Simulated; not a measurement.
**O_i (4-fold void) (0) in a 80-atom cell of Ga2O3 (R-3c)**

Aim: the structure, spin and electronic states of O_i (4-fold void) in Ga2O3 (R-3c) with charge 0. The model is a cell of 80 host atoms with 1 O put in.

Main program and level: unnamed code; plane-wave PAW DFT, PBEsol; relaxation and single points of a defect supercell.

### 1. The starting structure

The cell holds 81 atoms: 32 Ga and 49 O. Its edges and angles: a = 10.665 Å, b = 10.665 Å, c = 10.665 Å, α = 55.9°, β = 55.9°, γ = 55.9°. It derives from Ga2O3 (space group R-3c). Nearest the centre at fractional (0.043, 0.489, 0.447): O81 at 0.00 Å, Ga41 at 1.82 Å, O26 at 1.82 Å, O69 at 1.82 Å, O8 at 1.82 Å, Ga33 at 2.18 Å, O75 at 2.42 Å, O17 at 2.42 Å.

Screening for the image-charge correction: ε∞ = (4.48, 4.48, 4.34), ε0 = (13.08, 13.08, 18.82), from a response run on this crystal (DFPT, PBEsol) at that run's own cell.

The cell's shortest repeat is 10.0 Å.

The total moment is held at 2 μB.

### 2. Relaxation, PBEsol

Each atom starts 0.05 Å or so off its site in a random direction. Forces are taken at one point at (¼, ¼, ¼). The moment is locked at 2 μB to get this spin state; other moments, where tried, are runs of their own.

The input, q0_M2.relax/input.yaml:

```yaml
crystal:
  lattice:
    - [5.00103267, 2.88734759, 8.96582704]
    - [-5.00103267, 2.88734759, 8.96582704]
    - [0.0, -5.77469509, 8.96582708]
  atoms:
    - { symbol: Ga, position: [0.42786234, 0.42786234, 0.42786234] }
    - { symbol: Ga, position: [0.32213766, 0.32213766, 0.32213766] }
    - { symbol: Ga, position: [0.07213766, 0.07213766, 0.07213766] }
    - { symbol: Ga, position: [0.17786234, 0.17786234, 0.17786234] }
    - { symbol: O, position: [0.375, 0.2236078, 0.0263922] }
    - { symbol: O, position: [0.2236078, 0.0263922, 0.375] }
    - { symbol: O, position: [0.0263922, 0.375, 0.2236078] }
    - { symbol: O, position: [0.125, 0.2763922, 0.4736078] }
    - { symbol: O, position: [0.4736078, 0.125, 0.2763922] }
    - { symbol: O, position: [0.2763922, 0.4736078, 0.125] }
    - { symbol: Ga, position: [0.42786234, 0.42786234, 0.92786234] }
    - { symbol: Ga, position: [0.32213766, 0.32213766, 0.82213766] }
    - { symbol: Ga, position: [0.07213766, 0.07213766, 0.57213766] }
    - { symbol: Ga, position: [0.17786234, 0.17786234, 0.67786234] }
    - { symbol: O, position: [0.375, 0.2236078, 0.5263922] }
    - { symbol: O, position: [0.2236078, 0.0263922, 0.875] }
    - { symbol: O, position: [0.0263922, 0.375, 0.7236078] }
    - { symbol: O, position: [0.125, 0.2763922, 0.9736078] }
    - { symbol: O, position: [0.4736078, 0.125, 0.7763922] }
    - { symbol: O, position: [0.2763922, 0.4736078, 0.625] }
    - { symbol: Ga, position: [0.42786234, 0.92786234, 0.42786234] }
    - { symbol: Ga, position: [0.32213766, 0.82213766, 0.32213766] }
    - { symbol: Ga, position: [0.07213766, 0.57213766, 0.07213766] }
    - { symbol: Ga, position: [0.17786234, 0.67786234, 0.17786234] }
    - { symbol: O, position: [0.375, 0.7236078, 0.0263922] }
    - { symbol: O, position: [0.2236078, 0.5263922, 0.375] }
    - { symbol: O, position: [0.0263922, 0.875, 0.2236078] }
    - { symbol: O, position: [0.125, 0.7763922, 0.4736078] }
    - { symbol: O, position: [0.4736078, 0.625, 0.2763922] }
    - { symbol: O, position: [0.2763922, 0.9736078, 0.125] }
    - { symbol: Ga, position: [0.42786234, 0.92786234, 0.92786234] }
    - { symbol: Ga, position: [0.32213766, 0.82213766, 0.82213766] }
    - { symbol: Ga, position: [0.07213766, 0.57213766, 0.57213766] }
    - { symbol: Ga, position: [0.17786234, 0.67786234, 0.67786234] }
    - { symbol: O, position: [0.375, 0.7236078, 0.5263922] }
    - { symbol: O, position: [0.2236078, 0.5263922, 0.875] }
    - { symbol: O, position: [0.0263922, 0.875, 0.7236078] }
    - { symbol: O, position: [0.125, 0.7763922, 0.9736078] }
    - { symbol: O, position: [0.4736078, 0.625, 0.7763922] }
    - { symbol: O, position: [0.2763922, 0.9736078, 0.625] }
    - { symbol: Ga, position: [0.92786234, 0.42786234, 0.42786234] }
    - { symbol: Ga, position: [0.82213766, 0.32213766, 0.32213766] }
    - { symbol: Ga, position: [0.57213766, 0.07213766, 0.07213766] }
    - { symbol: Ga, position: [0.67786234, 0.17786234, 0.17786234] }
    - { symbol: O, position: [0.875, 0.2236078, 0.0263922] }
    - { symbol: O, position: [0.7236078, 0.0263922, 0.375] }
    - { symbol: O, position: [0.5263922, 0.375, 0.2236078] }
    - { symbol: O, position: [0.625, 0.2763922, 0.4736078] }
    - { symbol: O, position: [0.9736078, 0.125, 0.2763922] }
    - { symbol: O, position: [0.7763922, 0.4736078, 0.125] }
    - { symbol: Ga, position: [0.92786234, 0.42786234, 0.92786234] }
    - { symbol: Ga, position: [0.82213766, 0.32213766, 0.82213766] }
    - { symbol: Ga, position: [0.57213766, 0.07213766, 0.57213766] }
    - { symbol: Ga, position: [0.67786234, 0.17786234, 0.67786234] }
    - { symbol: O, position: [0.875, 0.2236078, 0.5263922] }
    - { symbol: O, position: [0.7236078, 0.0263922, 0.875] }
    - { symbol: O, position: [0.5263922, 0.375, 0.7236078] }
    - { symbol: O, position: [0.625, 0.2763922, 0.9736078] }
    - { symbol: O, position: [0.9736078, 0.125, 0.7763922] }
    - { symbol: O, position: [0.7763922, 0.4736078, 0.625] }
    - { symbol: Ga, position: [0.92786234, 0.92786234, 0.42786234] }
    - { symbol: Ga, position: [0.82213766, 0.82213766, 0.32213766] }
    - { symbol: Ga, position: [0.57213766, 0.57213766, 0.07213766] }
    - { symbol: Ga, position: [0.67786234, 0.67786234, 0.17786234] }
    - { symbol: O, position: [0.875, 0.7236078, 0.0263922] }
    - { symbol: O, position: [0.7236078, 0.5263922, 0.375] }
    - { symbol: O, position: [0.5263922, 0.875, 0.2236078] }
    - { symbol: O, position: [0.625, 0.7763922, 0.4736078] }
    - { symbol: O, position: [0.9736078, 0.625, 0.2763922] }
    - { symbol: O, position: [0.7763922, 0.9736078, 0.125] }
    - { symbol: Ga, position: [0.92786234, 0.92786234, 0.92786234] }
    - { symbol: Ga, position: [0.82213766, 0.82213766, 0.82213766] }
    - { symbol: Ga, position: [0.57213766, 0.57213766, 0.57213766] }
    - { symbol: Ga, position: [0.67786234, 0.67786234, 0.67786234] }
    - { symbol: O, position: [0.875, 0.7236078, 0.5263922] }
    - { symbol: O, position: [0.7236078, 0.5263922, 0.875] }
    - { symbol: O, position: [0.5263922, 0.875, 0.7236078] }
    - { symbol: O, position: [0.625, 0.7763922, 0.9736078] }
    - { symbol: O, position: [0.9736078, 0.625, 0.7763922] }
    - { symbol: O, position: [0.7763922, 0.9736078, 0.625] }
    - { symbol: O, position: [0.043095, 0.488884, 0.447135] }
  host:
    repeats: [2, 2, 2]
    atoms:
      - { symbol: Ga, position: [0.85572467, 0.85572467, 0.85572467] }
      - { symbol: Ga, position: [0.64427533, 0.64427533, 0.64427533] }
      # ... 8 more atoms of the perfect host
basis:
  ecutwfc: 420
  xc_grid: 2
hamiltonian:
  xc: pbesol
  pseudopotentials: { kind: paw, paw: { folder: soft_1 }, xc_functional: pbe }
kpoints:
  mp_grid: { grid: [1, 1, 1], shift: [0.25, 0.25, 0.25] }
magnetization:
  spin_polarized: true
  initial_magnetization: 2
  spin_locking: { lock_magnetization: hard }
scf:
  occupations: { method: fixed }
  max_iter: 60
output:
  forces: true
  charged_corrections:
    epsilon: [4.48, 4.48, 4.34]
    static_epsilon: [13.08, 13.08, 18.82]
    defect_position: [0.043095, 0.488884, 0.447135]
relax:
  f_tol: 0.02
  max_steps: 80
  random_displacement: { amplitude: 0.05, seed: 3184 }
checkpoint:
  write: "../q0_M2.relax.run"
  compress: false
  write_wavefunctions: true
  write_every: 100000
```

Run with:

```console
dft run input.yaml --threads 4 --pin off --max-ram 15073MiB --backend cpu --events-out ev --progress --plain --runs-dir out
```

Numbers of over 12 decimals in the logs are rounded to 6 here.

What it wrote:

```text
[... repeated set-up lines and file paths are left out, and long positions are rounded to six places ...]
Engine: dft, aarch64-unknown-linux-gnu
Pseudopotentials: kind: paw
Pseudopotential: Ga, paw, valence charge 13, recommended cutoff 420 eV (normal), soft_1/Ga.paw
Pseudopotential: O, paw, valence charge 6, recommended cutoff 420 eV (normal), soft_1/O.paw
Functional definition: PBEsol
  exchange = pbesol_x
  correlation = pbesol_c
Crystal: 81 atoms, lattice volume = 776.784 Å³
Basis set: ecut = 420 eV, 15215 PW (Γ), exchange–correlation on 144×144×144 points (8 copies of the dense FFT grid, shifted against one another)
Bands: 437, of which v1, the nominal top of the filled ones, is band 355 counted from 1 (354 counted from 0)
Symmetry: 1 space group operations
k-points: 1
Non-local potential: Ga, projectors of the file, l = 0: 2, l = 1: 2, l = 2: 3, l = 3: 1
Non-local potential: O, projectors of the file, l = 0: 2, l = 1: 2, l = 2: 1
PAW form: soft (Blöchl's): semilocal exchange-correlation on the pseudo side does not see the compensation charge
PAW frozen core: Ga, regenerated for the run's functional, and the local potential with it (the file was generated under x = pbe(κ = 0.804, μ = 0.219515), c = pbe(β = 0.066725))
PAW frozen core: O, regenerated for the run's functional, and the local potential with it (the file was generated under x = pbe(κ = 0.804, μ = 0.219515), c = pbe(β = 0.066725))
PAW one-centre angular grid: Ga, 590 points (default); XC on 64 Gauss nodes
PAW one-centre angular grid: O, 110 points (default); XC on 64 Gauss nodes
Initial density: superposition of atomic densities (chi_scale 0.1, normalization cell, long waves kept (reshape's long-wave potential 0.29 eV rms))
Starting moments: Σ|m| = 2 μB on 81 of 81 sites
Initial wavefunctions: pseudopotential atomic-orbital guess
Functional: x = pbesol(κ = 0.804, μ = 0.123457), c = pbesol(β = 0.046)
SCF iter   1: F=—  HF=-147302.379804 eV  |F-HF|=—  |Δ(HF+E_count)|=         —  Δρ=6.92e-2 (↑5.88e-2 ↓6.92e-2)  dr2=7.72e1  dr2_m=1.23e0  M=2.000 μB ∫|m|=2.030 μB  β_m=0.30  ethr=3.10e-3  ⟨swp⟩=4.0  Hψ=2354  notcnv=0  defer=152
preconditioner: auto → Resta (q_TF=auto, 2.688 Å⁻¹)  ε∞=4.5  [insulator: Δε(μ)=0.201 eV  Ē_g=18.949 eV  n_scr=276 (ndim 8)  ℏωp=35.5 eV  f_vac=0.000  ε∞_Penn≈4.5]
spin=Collinear: Resta preconditioning applied to the charge; magnetization (m = ρ↑ − ρ↓) channel mixes plain (no charge-response kernel on spin).
SCF iter   2: F=—  HF=-147291.727492 eV  |F-HF|=—  |Δ(HF+E_count)|=    1.07e1  Δρ=4.48e-2 (↑4.48e-2 ↓4.36e-2)  dr2=2.46e1  dr2_m=1.11e0  M=2.000 μB ∫|m|=2.090 μB  β_m=0.44  ethr=3.10e-3  ⟨swp⟩=3.0  Hψ=1667  notcnv=0  defer=160
SCF iter   3: F=—  HF=-147286.129485 eV  |F-HF|=—  |Δ(HF+E_count)|=    5.60e0  Δρ=2.53e-2 (↑2.29e-2 ↓2.53e-2)  dr2=7.34e0  dr2_m=5.08e-1  M=2.000 μB ∫|m|=2.089 μB  β_m=0.65  ethr=3.10e-3  ⟨swp⟩=2.5  Hψ=1666  notcnv=0  defer=160
SCF iter   4: F=—  HF=-147283.457368 eV  |F-HF|=—  |Δ(HF+E_count)|=    2.67e0  Δρ=5.87e-3 (↑5.19e-3 ↓5.87e-3)  dr2=1.00e0  dr2_m=8.81e-3  M=2.000 μB ∫|m|=2.112 μB  β_m=0.60  ethr=1.03e-3  ⟨swp⟩=2.0  Hψ=1617  notcnv=0  defer=160
SCF iter   5: F=—  HF=-147283.299199 eV  |F-HF|=—  |Δ(HF+E_count)|=   1.58e-1  Δρ=3.25e-3 (↑2.63e-3 ↓3.25e-3)  dr2=2.92e-1  dr2_m=5.20e-3  M=2.000 μB ∫|m|=2.113 μB  β_m=0.74  ethr=1.41e-4  ⟨swp⟩=3.0  Hψ=1436  notcnv=0  defer=160
SCF iter   6: F=—  HF=-147283.322210 eV  |F-HF|=—  |Δ(HF+E_count)|=   2.30e-2  Δρ=1.26e-3 (↑1.26e-3 ↓1.26e-3)  dr2=4.59e-2  dr2_m=8.99e-4  M=2.000 μB ∫|m|=2.109 μB  β_m=0.83  ethr=4.12e-5  ⟨swp⟩=2.5  Hψ=1665  notcnv=0  defer=160
SCF iter   7: F=—  HF=-147283.325253 eV  |F-HF|=—  |Δ(HF+E_count)|=   3.04e-3  Δρ=6.38e-4 (↑4.41e-4 ↓6.38e-4)  dr2=6.05e-3  dr2_m=3.88e-4  M=2.000 μB ∫|m|=2.109 μB  β_m=0.76  ethr=6.47e-6  ⟨swp⟩=3.0  Hψ=1436  notcnv=0  defer=160
SCF iter   8: F=—  HF=-147283.323571 eV  |F-HF|=—  |Δ(HF+E_count)|=   1.68e-3  Δρ=2.25e-4 (↑2.14e-4 ↓2.25e-4)  dr2=1.23e-3  dr2_m=1.85e-5  M=2.000 μB ∫|m|=2.110 μB  β_m=0.71  ethr=8.52e-7  ⟨swp⟩=2.0  Hψ=1626  notcnv=0  defer=160
SCF iter   9: F=—  HF=-147283.323530 eV  |F-HF|=—  |Δ(HF+E_count)|=   4.06e-5  Δρ=1.12e-4 (↑5.30e-5 ↓1.12e-4)  dr2=1.66e-4  dr2_m=1.71e-5  M=2.000 μB ∫|m|=2.110 μB  β_m=0.74  ethr=1.73e-7  ⟨swp⟩=2.0  Hψ=1430  notcnv=0  defer=160
SCF iter  10: F=—  HF=-147283.323573 eV  |F-HF|=—  |Δ(HF+E_count)|=   4.29e-5  Δρ=4.54e-5 (↑3.84e-5 ↓4.54e-5)  dr2=4.39e-5  dr2_m=7.25e-7  M=2.000 μB ∫|m|=2.110 μB  β_m=0.64  ethr=2.33e-8  ⟨swp⟩=2.0  Hψ=1429  notcnv=0  defer=160
SCF iter  11: F=-147283.323570 eV  HF=-147283.323568 eV  |F-HF|=1.27e-6  |Δ(HF+E_count)|=   4.51e-6  Δρ=1.15e-5 (↑1.15e-5 ↓1.12e-5)  dr2=3.97e-6  dr2_m=1.16e-7  M=2.000 μB ∫|m|=2.110 μB  ethr=1.41e-9  ⟨swp⟩=2.0  Hψ=2475  notcnv=0
SCF 1 converged in 11 iterations: F = -147283.323570 eV  dr2 = 3.97e-6
  greatest PAW one-centre occupation: 0.998 electrons in one spin orbital (limit 2), on the Ga atom at site 40 (counted from 0), in its partial waves of l = 2
relax step   1: F+E_penalty+E_count = -147283.32356965 eV  Δ(F+E_penalty+E_count) = +0.000e0 eV  max|allowed force component| = 5.113e0 eV/Å  Δτ_max = 0.0000 Å  (11 SCF iters, dr2 threshold 1.00e-5 eV, accepted)
[... the SCF cycles and remarks between the steps are left out from here to the last step ...]
relax step   2: F+E_penalty+E_count = -147286.11596398 eV  Δ(F+E_penalty+E_count) = -2.792e0 eV  max|allowed force component| = 2.125e0 eV/Å  Δτ_max = 0.1665 Å  (7 SCF iters, dr2 threshold 1.00e-4 eV, accepted)
relax step   3: F+E_penalty+E_count = -147287.15052788 eV  Δ(F+E_penalty+E_count) = -1.035e0 eV  max|allowed force component| = 4.232e-1 eV/Å  Δτ_max = 0.2000 Å  (7 SCF iters, dr2 threshold 1.00e-4 eV, accepted)
relax step   4: F+E_penalty+E_count = -147287.20265485 eV  Δ(F+E_penalty+E_count) = -5.213e-2 eV  max|allowed force component| = 5.875e-1 eV/Å  Δτ_max = 0.2000 Å  (8 SCF iters, dr2 threshold 1.12e-5 eV, accepted)
relax step   5: F+E_penalty+E_count = -147287.35414883 eV  Δ(F+E_penalty+E_count) = -1.515e-1 eV  max|allowed force component| = 4.909e-1 eV/Å  Δτ_max = 0.2000 Å  (8 SCF iters, dr2 threshold 2.16e-5 eV, accepted)
relax step   6: F+E_penalty+E_count = -147287.49792131 eV  Δ(F+E_penalty+E_count) = -1.438e-1 eV  max|allowed force component| = 1.464e-1 eV/Å  Δτ_max = 0.2000 Å  (6 SCF iters, dr2 threshold 1.00e-4 eV, accepted)
relax step   7: F+E_penalty+E_count = -147287.51567048 eV  Δ(F+E_penalty+E_count) = -1.775e-2 eV  max|allowed force component| = 6.063e-2 eV/Å  Δτ_max = 0.1134 Å  (8 SCF iters, dr2 threshold 1.91e-6 eV, accepted)
SCF iter   1: F=—  HF=-147287.518277 eV  |F-HF|=—  |Δ(HF+E_count)|=         —  Δρ=5.88e-4 (↑4.51e-4 ↓5.88e-4)  dr2=2.42e-3  dr2_m=4.81e-4  M=2.000 μB ∫|m|=2.172 μB  β_m=0.30  ethr=3.51e-6  ⟨swp⟩=4.0  Hψ=1959  notcnv=0  defer=160
SCF iter   2: F=—  HF=-147287.517994 eV  |F-HF|=—  |Δ(HF+E_count)|=   2.83e-4  Δρ=3.96e-4 (↑3.20e-4 ↓3.96e-4)  dr2=1.03e-3  dr2_m=2.41e-4  M=2.000 μB ∫|m|=2.172 μB  β_m=0.59  ethr=3.40e-7  ⟨swp⟩=1.5  Hψ=952  notcnv=0  defer=156
SCF iter   3: F=—  HF=-147287.517897 eV  |F-HF|=—  |Δ(HF+E_count)|=   9.75e-5  Δρ=1.28e-4 (↑5.32e-5 ↓1.28e-4)  dr2=1.63e-4  dr2_m=2.53e-5  M=2.000 μB ∫|m|=2.172 μB  β_m=0.54  ethr=1.45e-7  ⟨swp⟩=2.0  Hψ=1429  notcnv=0  defer=155
SCF iter   4: F=—  HF=-147287.517895 eV  |F-HF|=—  |Δ(HF+E_count)|=   1.51e-6  Δρ=2.71e-5 (↑2.33e-5 ↓2.71e-5)  dr2=9.23e-6  dr2_m=1.93e-6  M=2.000 μB ∫|m|=2.172 μB  β_m=0.77  ethr=2.29e-8  ⟨swp⟩=2.0  Hψ=1386  notcnv=0  defer=155
SCF iter   5: F=—  HF=-147287.517041 eV  |F-HF|=—  |Δ(HF+E_count)|=   8.54e-4  Δρ=1.52e-5 (↑1.15e-5 ↓1.52e-5)  dr2=4.29e-6  dr2_m=1.22e-7  M=2.000 μB ∫|m|=2.172 μB  β_m=0.64  ethr=1.30e-9  ⟨swp⟩=2.0  Hψ=1429  notcnv=0  defer=155
SCF iter   6: F=—  HF=-147287.517040 eV  |F-HF|=—  |Δ(HF+E_count)|=   9.30e-7  Δρ=3.02e-6 (↑2.34e-6 ↓3.02e-6)  dr2=1.94e-7  dr2_m=6.97e-9  M=2.000 μB ∫|m|=2.172 μB  β_m=0.74  ethr=6.05e-10  ⟨swp⟩=2.0  Hψ=1398  notcnv=0  defer=155
SCF iter   7: F=-147287.517040 eV  HF=-147287.517040 eV  |F-HF|=3.93e-8  |Δ(HF+E_count)|=   6.15e-8  Δρ=2.04e-6 (↑1.39e-6 ↓2.04e-6)  dr2=7.66e-8  dr2_m=2.94e-9  M=2.000 μB ∫|m|=2.172 μB  ethr=1.41e-11  ⟨swp⟩=3.5  Hψ=2302  notcnv=0
SCF 8 converged in 7 iterations: F = -147287.517040 eV  dr2 = 7.66e-8
relax step   8: F+E_penalty+E_count = -147287.51704042 eV  Δ(F+E_penalty+E_count) = -1.370e-3 eV  max|allowed force component| = 1.479e-2 eV/Å  Δτ_max = 0.0061 Å  (7 SCF iters, accepted)
NSCF: frozen V_eff on 1 k-points
the band table was solved once a step of the walk had ended and its energy, with any forces and stress, was formed, with the checks that follow a solve (3312 applications of the Hamiltonian). They found nothing against the state; [...]
SCF converged after 7 iterations
Stability checked in part: among states of this total moment the steps that led to this state did not find it unstable. No probe was made; neither looks for a lower state of another moment (fixed_total_moment; see scf.lower_state_search)
Magnetization: 2.0000 μB (356.0000 up, 354.0000 down)
Absolute magnetization: 2.1719 μB (∫|ρ↑−ρ↓|, with the PAW one-centre terms)
Spin contamination: 0.0068 ħ² per cell (⟨S²⟩ above its minimum at these occupations)
Per-site moments (μB) at R_I (Å): [(0.00123208, 0.789450), (-0.000485269, 0.795497), (-2.3445094505878593e-5, 0.794750), [... 78 left out ...]
Free energy (F): -147287.517040 eV
Harris-Foulkes:  -147287.517040 eV  (|F-HF|=3.93e-8)
Internal energy: -147287.517040 eV  (E = F + TS)
E sigma→0 (E₀):  -147287.517040 eV
Fermi energy:    9.871097 (↑ 9.463441, ↓ 9.871097) eV
--- Per-component energies (eV) ---
  E_band       = 20.433938
  E_kinetic    = 11878.448222
  E_local      = -51156.181823  (includes V_loc(G=0)·N_el)
  E_nonlocal   = -152.684987
  E_hartree    = 30692.019301
  E_xc         = -5439.052200
  E_vxc        = -6206.612622  (∫ρ·V_xc dr)
  E_paw        = -70492.786571  (= ΣΔE_a)
  E_vpaw       = -15726.602407  (= ΣTr[D̂ρ^β])
  E_aug_tail   = 0.031987  (compensation charges beyond the density's cutoff)
  E_ewald      = -62646.655408
  E_core_change = 29.344439  (= ΣΔE_core)
  E_smearing   = -0.000000  (= −TS)
  E_closure    = 0.000000  (closes the sum)
  Σ components = -147287.517040   (vs F -147287.517040, Δ=0.00e0)
--- Forces (eV/Å), atoms counted from 1 ---
  atom   1  Ga    -0.00608981     0.00259657    -0.00467187
  atom   2  Ga    -0.00097865     0.00923812     0.00721198
  [... 5 atoms left out ...]
  atom   8  O     -0.00414985    -0.00258451    -0.00314875
  [... 8 atoms left out ...]
  atom  17  O     -0.00818560    -0.00480688     0.00125782
  [... 8 atoms left out ...]
  atom  26  O      0.00029605     0.00130282     0.00567456
  [... 6 atoms left out ...]
  atom  33  Ga     0.01479482    -0.00357205    -0.00272769
  [... 7 atoms left out ...]
  atom  41  Ga    -0.00564127     0.00160151     0.00657530
  [... 18 atoms left out ...]
  atom  60  O     -0.00566381    -0.00327072    -0.00236040
  [... 8 atoms left out ...]
  atom  69  O      0.00419615     0.00032053    -0.00115024
  [... 5 atoms left out ...]
  atom  75  O      0.00506549     0.00082410     0.00149978
  [... 5 atoms left out ...]
  atom  81  O      0.00228284    -0.00148536    -0.00324503
  max |Σ_I F_I| component: 1.60e-4 eV/Å
--- Band table (eV) ---
  k-point 0 ↑: bands = ["-10.0987", "-9.5883", "-9.2447", "-8.9940", [... 429 left out ...] "20.8084", "20.8282", "20.9959", "21.1239"]
  k-point 0 ↓: bands = ["-9.8524", "-9.3756", "-9.0435", "-8.9764", [... 429 left out ...] "20.8219", "20.8385", "21.0087", "21.1311"]
--- Relaxed structure (8 steps of the walk, 8 accepted, 0 SCFs on fresh bases) ---
  F+E_penalty+E_count = -147287.51704042 eV   max|allowed force component| = 1.479e-2 eV/Å
  atoms:
    - { symbol: Ga, position: [0.431722, 0.428006, 0.425656] }
    - { symbol: Ga, position: [0.326907, 0.322409, 0.318485] }
    [... 5 atoms left out ...]
    - { symbol: O, position: [0.137882, 0.261350, 0.467130] }
    [... 8 atoms left out ...]
    - { symbol: O, position: [0.032339, 0.361544, 0.738445] }
    [... 8 atoms left out ...]
    - { symbol: O, position: [0.240046, 0.531708, 0.360435] }
    [... 6 atoms left out ...]
    - { symbol: Ga, position: [0.073508, 0.573664, 0.572144] }
    [... 7 atoms left out ...]
    - { symbol: Ga, position: [0.928395, 0.427653, 0.426561] }
    [... 18 atoms left out ...]
    - { symbol: O, position: [0.762193, 0.468378, 0.636049] }
    [... 8 atoms left out ...]
    - { symbol: O, position: [0.968673, 0.637411, 0.260428] }
    [... 5 atoms left out ...]
    - { symbol: O, position: [0.861836, 0.740104, 0.530635] }
    [... 5 atoms left out ...]
    - { symbol: O, position: [0.001582, 0.501228, 0.499900] }
```

Wall time 5.1 min (4 threads of Arm Neoverse V2, shared host); peak memory 4 GiB.

Relaxation path:

| step | energy less that of the first step (eV) | largest force component (eV/Å) |
| --- | --- | --- |
| 1 | 0.0000 | 5.1132 |
| 2 | -2.7924 | 2.1248 |
| 3 | -3.8270 | 0.4232 |
| 4 | -3.8791 | 0.5875 |
| 5 | -4.0306 | 0.4909 |
| 6 | -4.1744 | 0.1464 |
| 7 | -4.1921 | 0.0606 |
| 8 | -4.1935 | 0.0148 |

The atoms that moved most (Å, from the sites as typed, ahead of the random displacement, the mean shift of all atoms taken out):

| atom | dx | dy | dz | length |
| --- | --- | --- | --- | --- |
| O81 | -0.268 | -0.392 | 0.213 | 0.521 |
| O26 | 0.057 | 0.144 | 0.066 | 0.168 |
| O75 | -0.147 | -0.018 | 0.070 | 0.164 |
| O17 | 0.098 | -0.111 | 0.067 | 0.163 |
| O8 | 0.141 | 0.028 | -0.076 | 0.162 |
| O69 | -0.085 | 0.111 | -0.074 | 0.158 |
| O60 | -0.044 | -0.123 | -0.073 | 0.150 |
| Ga14 | 0.039 | 0.000 | -0.023 | 0.046 |

The largest force component ends at 0.0148 eV/Å, within the tolerance of 0.02 eV/Å. The energy fell by 4.19 eV, counted from the randomly displaced start.

Neighbours of O81 at the end:

| atom | distance (Å) |
| --- | --- |
| Ga33 | 1.942 |
| Ga41 | 1.973 |
| O26 | 2.221 |
| O17 | 2.223 |
| O75 | 2.225 |
| O60 | 2.242 |
| O69 | 2.243 |
| O8 | 2.246 |

(Part 1 of 2 ends here.)

[Logs are printed without paths, hosts, clocks, repeated set-up lines and the standing remarks that a program may print on its own settings, such as how far it seeks lower states.]

[Hosts, paths, dates, database ids (printed as entryN), source tags and the programs' standing remarks are cut or masked in the printed files.]

[A defect's name tells the site on which it was built; relaxed atoms can leave that site.]

[For some hosts the program warned that the k-mesh of the response run may be too coarse for force constants and the static dielectric constant; such warnings are not shown here.]
